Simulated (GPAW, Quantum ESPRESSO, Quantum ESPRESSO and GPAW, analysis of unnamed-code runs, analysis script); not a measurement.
**V_O in SnO2 (P4_2/mnm): one cell, two programs (Quantum ESPRESSO and GPAW)**

How far apart do two plane-wave programs put the levels and formation energies of V_O in SnO2 (P4_2/mnm)? Both take a cell of 54 host atoms with 1 O taken out.

Main program and level: Quantum ESPRESSO and GPAW; two programs on one cell.

## 1. Starting point

The cell holds 53 atoms: 18 Sn and 35 O. Its edges and angles: a = 10.672 Å, b = 6.749 Å, c = 9.642 Å, α = 90.0°, β = 90.0°, γ = 108.4°. It derives from SnO2 (space group P4_2/mnm). Nearest the centre at fractional (0.667, 0.527, 0.500): Sn21 at 2.07 Å, Sn41 at 2.07 Å, Sn24 at 2.07 Å, O27 at 2.61 Å, O49 at 2.93 Å, O31 at 2.93 Å, O53 at 2.93 Å, O35 at 2.93 Å.

As a file:

```xyz
53
Lattice="9.5451 4.7726 0.0000 -4.7726 4.7726 0.0000 0.0000 0.0000 9.6416" Properties=species:S:1:pos:R:3 pbc="T T T"
Sn   -2.3863    2.3863    1.6069
Sn    2.3863    2.3863    1.6069
Sn    2.3863    7.1588    1.6069
Sn    0.0000    0.0000    0.0000
Sn    0.0000    4.7726    0.0000
Sn    4.7726    4.7726    0.0000
O    -3.8481    3.8481    1.6069
O     0.9244    3.8481    1.6069
O     5.6970    3.8481    1.6069
O    -0.9244    0.9244    1.6069
O    -0.9244    5.6970    1.6069
O     3.8481    5.6970    1.6069
O     1.4618    1.4618    0.0000
O     1.4618    6.2344    0.0000
O     6.2344    6.2344    0.0000
O    -1.4618    3.3107    0.0000
O     3.3107    3.3107    0.0000
O     3.3107    8.0833    0.0000
Sn   -2.3863    2.3863    4.8208
Sn    2.3863    2.3863    4.8208
Sn    2.3863    7.1588    4.8208
Sn    0.0000    0.0000    3.2139
Sn    0.0000    4.7726    3.2139
Sn    4.7726    4.7726    3.2139
O    -3.8481    3.8481    4.8208
O     0.9244    3.8481    4.8208
O     5.6970    3.8481    4.8208
O    -0.9244    0.9244    4.8208
O    -0.9244    5.6970    4.8208
O     1.4618    1.4618    3.2139
O     1.4618    6.2344    3.2139
O     6.2344    6.2344    3.2139
O    -1.4618    3.3107    3.2139
O     3.3107    3.3107    3.2139
O     3.3107    8.0833    3.2139
Sn   -2.3863    2.3863    8.0347
Sn    2.3863    2.3863    8.0347
Sn    2.3863    7.1588    8.0347
Sn    0.0000    0.0000    6.4278
Sn    0.0000    4.7726    6.4278
Sn    4.7726    4.7726    6.4278
O    -3.8481    3.8481    8.0347
O     0.9244    3.8481    8.0347
O     5.6970    3.8481    8.0347
O    -0.9244    0.9244    8.0347
O    -0.9244    5.6970    8.0347
O     3.8481    5.6970    8.0347
O     1.4618    1.4618    6.4278
O     1.4618    6.2344    6.4278
O     6.2344    6.2344    6.4278
O    -1.4618    3.3107    6.4278
O     3.3107    3.3107    6.4278
O     3.3107    8.0833    6.4278
```

Known beforehand: the electronic dielectric constant, (4.58, 4.58, 4.84) along x, y and z, and the static one, (13.34, 13.34, 10.15) along x, y and z, from a response run on this crystal (DFPT, PBEsol, ph.x of Quantum ESPRESSO) at that run's own cell.

The cell's shortest repeat is 6.7 Å.

## 2. Quantum ESPRESSO: the charge states

Each charge needs its own total energy at its own relaxed structure. The first state starts from small random displacements of the atoms near the defect, and the others from the structure of a charge already relaxed. A uniform background keeps charged cells neutral.

Method: Quantum ESPRESSO plane-wave DFT, PBEsol, GBRV 1.5 PBEsol potentials. One state in full; the table below says how the others differ.

File pw.in:

```
&CONTROL
  calculation = 'relax'
  prefix = 'pwscf'
  outdir = './tmp'
  pseudo_dir = './pseudo'
  tprnfor = .true.
  disk_io = 'low'
  nstep = 70
  forc_conv_thr = 0.00097
  etot_conv_thr = 0.0001
/
&SYSTEM
  ibrav = 0
  nat = 53
  ntyp = 2
  ecutwfc = 40
  ecutrho = 324
  nbnd = 234
  occupations = 'fixed'
  tot_charge = 2
  nosym = .true.
/
&ELECTRONS
  conv_thr = 5d-08
  electron_maxstep = 100
  mixing_beta = 0.5
/
&IONS
  ion_dynamics = 'bfgs'
/
ATOMIC_SPECIES
Sn   118.7100 sn_pbesol_v1.4.uspp.F.UPF
O     15.9990 o_pbesol_v1.2.uspp.F.UPF
CELL_PARAMETERS angstrom
   9.5451098352    4.7725549176    0.0000000000
  -4.7725549176    4.7725549176    0.0000000000
   0.0000000000    0.0000000000    9.6416253861
ATOMIC_POSITIONS crystal
Sn     0.0000000000    0.5000000000    0.1666666667
Sn     0.3333333333    0.1666666667    0.1666666667
[... 18 atom lines left out ...]
Sn     0.6662771330    0.8315085777    0.4949578037
[... 2 atom lines left out ...]
Sn     0.6707970558    0.3325596280    0.3353663874
[... 2 atom lines left out ...]
O      0.6694512145    0.1349092340    0.5000201690
[... 3 atom lines left out ...]
O      0.5370821469    0.7618255152    0.3311962399
O      0.8666592465    0.4356449618    0.3355096017
[... 1 atom line left out ...]
O      0.4662258792    0.2323122947    0.3366480357
O      0.7926411601    0.8909569170    0.3346756236
[... 5 atom lines left out ...]
Sn     0.6649240244    0.3276349878    0.6701490022
[... 7 atom lines left out ...]
O      0.5340291090    0.7669586517    0.6630139090
O      0.8736007653    0.4314466959    0.6688143956
[... 1 atom line left out ...]
O      0.4597576083    0.2243080103    0.6685642137
O      0.7914486534    0.8929559991    0.6651591355
K_POINTS crystal
1
0.25 0.25 0.25 1.0
```

File pp_potential.in:

```
&INPUTPP
  prefix = 'pwscf'
  outdir = './tmp'
  filplot = 'potential.dat'
  plot_num = 11
/
&PLOT
  nfile = 1
  filepp(1) = 'potential.dat'
  iflag = 3
  output_format = 6
  fileout = 'potential.cube'
/
```

On the command line:

```sh
> OMP_NUM_THREADS=1 mpirun -n 8 pw.x -in pw.in > pw.out
> OMP_NUM_THREADS=1 mpirun -n 8 pp.x -in pp_potential.in > pp_potential.out
```

What it wrote:

```text
[shortened: banners, details of potentials and solvers, and blank lines are left out]
     one sub-group per band group will be used
     scalapack distributed-memory algorithm (size of sub-group:  2*  2 procs)
     bravais-lattice index     =            0
     lattice parameter (alat)  =      20.1667  a.u.
     unit-cell volume          =    4446.0053 (a.u.)^3
     number of atoms/cell      =           53
     number of atomic types    =            2
     number of electrons       =       460.00
     number of Kohn-Sham states=          234
     kinetic-energy cutoff     =      40.0000  Ry
     charge density cutoff     =     324.0000  Ry
     scf convergence threshold =      5.0E-08
     mixing beta               =       0.5000
     number of iterations used =            8  plain     mixing
     energy convergence thresh.=      1.0E-04
     force convergence thresh. =      9.7E-04
     Exchange-correlation= SLA  PW   PSX  PSC
                           (   1   4  10   8   0   0   0)
[...]
total energy              =   -3991.26511032 Ry
     estimated scf accuracy    <          7.8E-10 Ry
     iteration #  9     ecut=    40.00 Ry     beta= 0.50
[...]
k = 0.0000 0.5590 0.2767 ( 18993 PWs)   bands (ev):
   -12.6105 -12.3169 -12.2411 -12.1561 -12.1239 -12.0831 -11.8471 -11.7532
[...]
highest occupied, lowest unoccupied level (ev):     8.7365   10.8096
!    total energy              =   -3991.26511032 Ry
     estimated scf accuracy    <          3.6E-10 Ry
[...]
convergence has been achieved in   9 iterations
     Forces acting on atoms (cartesian axes, Ry/au):
     atom    1 type  1   force =    -0.00033131    0.00016585   -0.00010686
[...]
Total force =     0.003487     Total SCF correction =     0.000073
[...]
bfgs converged in  19 scf cycles and  18 bfgs steps
[...]
End of BFGS Geometry Optimization
     Final energy             =   -3991.2651103249 Ry
[...]
ATOMIC_POSITIONS (crystal)
Sn              -0.0003792300        0.5014970775        0.1658880345
[...]
JOB DONE.
```

Elapsed: 18 min, on 8 MPI ranks of Arm Neoverse V1, shared host; peak memory 2.5 GiB; 2.5 h of CPU time.

The runs, on 8 MPI ranks of Arm Neoverse V1, shared host:

```tsv
charge	moment held (μB)	k-points	occupations	outcome	force calls	largest force component (eV/Å)	time
+2	no spin	one point at (¼, ¼, ¼)	fixed	converged	19	0.024	18 min
0	no spin	one point at (¼, ¼, ¼)	fixed	converged	17	0.024	17 min
+1	1	one point at (¼, ¼, ¼)	fixed	converged	11	0.023	19 min
```

## 3. GPAW: the charge states

Each charge needs its own total energy at its own relaxed structure. GPAW starts from the structures that Quantum ESPRESSO relaxed in the same cell. A uniform background keeps charged cells neutral.

Method: GPAW plane-wave PAW DFT, PBEsol. One state in full; the table below says how the others differ.

File run.py:

```python
import numpy as np
from ase.io import read, write
from ase.parallel import parprint, world
from gpaw import GPAW, PW
from gpaw import setup_paths
from ase.optimize import BFGS

setup_paths.insert(0, '.')
atoms = read('POSCAR')
calc = GPAW(mode=PW(550),
            xc='PBEsol',
            kpts=[[0.25, 0.25, 0.25]],
            charge=2,
            occupations={'name': 'fermi-dirac', 'width': 0.001},
            nbands=238,
            convergence={'density': 1e-05, 'forces': 0.001},
            maxiter=150,
            symmetry='off',
            txt='gpaw.txt')
atoms.calc = calc
opt = BFGS(atoms, trajectory='relax.traj', logfile='-')
done = opt.run(fmax=0.025, steps=80)
parprint('Converged:', done)
energy = atoms.get_potential_energy()
forces = atoms.get_forces()
parprint(f'Energy: {energy:.6f} eV, largest force {np.linalg.norm(forces, axis=1).max():.4f} eV/A')
calc.write('gs.gpw')
write('final.xyz', atoms)
for s in range(calc.get_number_of_spins()):
    parprint('Levels (eV), spin', s, calc.get_eigenvalues(kpt=0, spin=s)[-16:].round(3))
field = calc.get_electrostatic_potential()
if world.rank == 0:
    np.save('potential.npy', field)
field = calc.get_pseudo_density()
if world.rank == 0:
    np.save('density.npy', field)
```

File POSCAR:

```
Sn O  Sn O  Sn O 
 1.0000000000000000
     9.5451098353397530    4.7725549176698765    0.0000000000000000
    -4.7725549176698765    4.7725549176698765    0.0000000000000000
     0.0000000000000000    0.0000000000000000    9.6416253867958535
 Sn  O   Sn  O   Sn  O  
   6  12   6  11   6  12
Direct
 -0.0003792299673251  0.5014970775255274  0.1658880344661339
  0.3330783983838070  0.1679321812542726  0.1658626123174449
[... 18 atom lines left out ...]
  0.6662888025135909  0.8696367922526164  0.4999771327334855
[... 2 atom lines left out ...]
  0.6663429871495773  0.3154297166549568  0.3167329747362895
[... 2 atom lines left out ...]
  0.6660288828041693  0.1709028446121888  0.4999125599053414
[... 3 atom lines left out ...]
  0.5402883456351333  0.7600530384118918  0.3388947984971701
  0.8646084568204375  0.4434607204769421  0.3360144926627237
[... 1 atom line left out ...]
  0.4680915688821854  0.2443750309108918  0.3358982853931367
  0.7924411189824973  0.8875318787924132  0.3387425684689404
[... 5 atom lines left out ...]
  0.6664188521357424  0.3158363058059194  0.6829088987759938
[... 7 atom lines left out ...]
  0.5402586279347710  0.7607747306583130  0.6610958956163158
  0.8647604373992124  0.4435983098878683  0.6636667086483261
[... 1 atom line left out ...]
  0.4680395335830907  0.2447958069023337  0.6638288548010159
  0.7924968938554036  0.8881591649795765  0.6611527987055450
```

On the command line:

```sh
> gpaw-setup -f PBEsol O Sn
> OMP_NUM_THREADS=1 mpirun -n 8 gpaw python run.py > stdout
```

What it wrote:

```text
[shortened: banners, details of potentials and solvers, and blank lines are left out]
Input parameters:
  mode=PW(ecut=550.0),
  charge=2,
  convergence={'density': 1e-05, 'forces': 0.001},
  kpts=KPoints(kpts=array([[0.25, 0.25, 0.25]])),
  maxiter=150,
  nbands=238,
  occupations=Occupations(name='fermi-dirac', width=0.001),
  symmetry=Symmetry(point_group=False, time_reversal=False),
  xc=XC(name='PBEsol')
Atoms  # Å, Bohr magnetons
|    | symbol |         x |        y |         z |    initial magnetic moments |
|  0 |     Sn | -2.397042 | 2.391612 |  1.599430 | ( 0.0000,  0.0000,  0.0000) |
[...]
Unit cell  # Å
| periodic |         x |        y |        z |   lengths |     angles |
|      yes |  9.545110 | 4.772555 | 0.000000 | 10.671757 |  90.000000 |
|      yes | -4.772555 | 4.772555 | 0.000000 |  6.749412 |  90.000000 |
|      yes |  0.000000 | 0.000000 | 9.641625 |  9.641625 | 108.434949 |
Number of symmetries: 1
[...]
Free energy:    -368.606356
  Extrapolated:   -368.606356
[...]
Fermi level: 5.448
[...]
| band index |      eig [eV] | occ [0-2] |
[...]
Gap: 2.084 eV
[...]
Forces  # eV/Ang
|        x |        y |        z |
[...]
SCF iterations
|iter     | |      energy | eigst |  dens |force |
[...]
Converged in 9 steps
[...]
Energy contributions relative to reference atoms: (reference = -3094035.102995)
Energy contributions:
  Kinetic:         433.833015
  Coulomb:        -408.397509
  Zero:             -2.376454
  External:          0.000000
  Xc:             -391.665799
  Entropy:          -0.000000
[...]
Free energy:    -368.606747
  Extrapolated:   -368.606747
[...]
Fermi level: 5.448
[...]
| band index |      eig [eV] | occ [0-2] |
|          0 |       -15.966 |     2.000 |
[...]
Gap: 2.084 eV
[...]
Forces  # eV/Ang
|        x |        y |        z |
|  0.00274 |  0.00036 | -0.00037 |  # Sn   0
[key lines of the parts left out:]
dipole moment: (213.675136, 42.889566, 266.535920)  # |e|*Ang
```

The runs, on 8 MPI ranks of Arm Neoverse V1, shared host:

```tsv
charge	moment held (μB)	k-points	occupations	outcome	force calls	largest force component (eV/Å)
+2	no spin	one point at (¼, ¼, ¼)	0.001 eV wide	converged	8	0.020
0	no spin	one point at (¼, ¼, ¼)	0.001 eV wide	converged	10	0.014
+1	1	one point at (¼, ¼, ¼)	0.001 eV wide	converged	5	0.018
```

## 4. Corrections

A charged cell interacts with its periodic copies and the background. The energy of a point charge, screened by the host's static dielectric constant, removes the leading part. The potential at far atoms (Gaussian weight of 0.7 Å), less the host's and less the model's, gives a shift, which enters times the charge. Each program has its own host run, band edges and elemental references.

Quantum ESPRESSO, by state, in eV:

```tsv
charge	moment (μB)	energy over the host, electrons at the valence top	point-charge term	shift at far sites	its spread	correction
+2	0	438.031	0.715	-0.137	0.218	0.441
0	0	440.626	0.000	-0.105	0.048	0.000
+1	1	439.449	0.179	-0.124	0.102	0.055
```

GPAW, by state, in eV:

```tsv
charge	moment (μB)	energy over the host, electrons at the valence top	point-charge term	shift at far sites	its spread	correction
+2	0	6.756	0.715	-0.119	0.227	0.476
0	0	9.453	0.000	-0.085	0.044	0.000
+1	1	8.218	0.179	-0.104	0.106	0.075
```

## 5. Side by side

Gap and levels in eV, each from its own valence top; in brackets without the correction:

```tsv
program	gap	(+2/+1)	(+1/0)
Quantum ESPRESSO	0.905	1.032 (1.418)	1.122 (1.177)
GPAW	0.919	1.060 (1.461)	1.160 (1.235)
```

Formation energies in eV, Fermi level at the valence top, the exchanged atoms taken from or given to their elements:

```tsv
charge	Quantum ESPRESSO	GPAW	difference
+2	2.022	2.002	-0.020
+1	3.054	3.062	0.008
0	4.176	4.222	0.046
```

## 6. Summary of results

| Quantity | Value |
| --- | --- |
| difference in the gap | 0.014 eV |
| largest difference in a level | 0.038 eV |
| largest difference in a formation energy | 0.046 eV |

**Reading.** The corrected levels differ by at most 0.038 eV, at (+1/0), the gaps by 0.014 eV and the formation energies by 0.046 eV. Quantum ESPRESSO gives no stable level inside the gap between charges 0 and +2 (the lowest state changes at (+2/+1) 1.03 and (+1/0) 1.12 eV), in a gap of 0.90 eV. GPAW gives no stable level inside the gap between charges 0 and +2 (the lowest state changes at (+2/+1) 1.06 and (+1/0) 1.16 eV), in a gap of 0.92 eV. From the first structures the second relaxations gained at most 0.004 eV. The remarks that follow take the numbers of Quantum ESPRESSO. Of the steps between neighbouring charges, (+2/+1) (1.03 eV) and (+1/0) (1.12 eV) lie outside the gap. Where such a step puts a carrier into a host band, it costs more at these k-points than at the band edge (no band-filling term is applied), and its value means little; where the carrier stays bound, the too small gap or a large relaxation puts the step outside. At charge 0 the highest filled level, taken at these k-points, reaches the height of the host's conduction bottom or passes it, so a bound state there is at best a resonance with the band. The potential shift scatters over the far sites; times the charge that is up to 0.44 eV, a measure of how far the corrections hold. Under Sn-rich conditions the lowest formation energy of the charges run is negative for Fermi levels from 0.00 to 0.30 eV. The elemental reference is the O2 molecule, taken at 0 K, with no correction of the binding and no zero-point energy. Core time for the states listed: 7.3 h with Quantum ESPRESSO, the first from displaced ideal sites and the others chained to it, on shared hosts. Agreement tests the programs, not the model: both share the functional, the cell, the sampling and the correction. What this leaves open: one k-point off the zone centre stands for the whole zone; periodic copies of the defect are only 6.7 Å apart; the host was not tested for a distortion of lower energy; PBEsol makes the gap too small and tends to spread out bound carriers; spin–orbit coupling, which can matter with heavy atoms, is left out.

[Logs are printed without paths, hosts, clocks, repeated set-up lines and the standing remarks that a program may print on its own settings, such as how far it seeks lower states.]

[Hosts, paths, dates, database ids (printed as entryN), source tags and the programs' standing remarks are cut or masked in the printed files.]

[Where a table of states has a column of steps, it counts the stored structures, which are thinned; the runs took as many ionic steps or more.]

[For some hosts the program warned that the k-mesh of the response run may be too coarse for force constants and the static dielectric constant; such warnings are not shown here.]

[This study's Quantum ESPRESSO runs used version 7.5.]
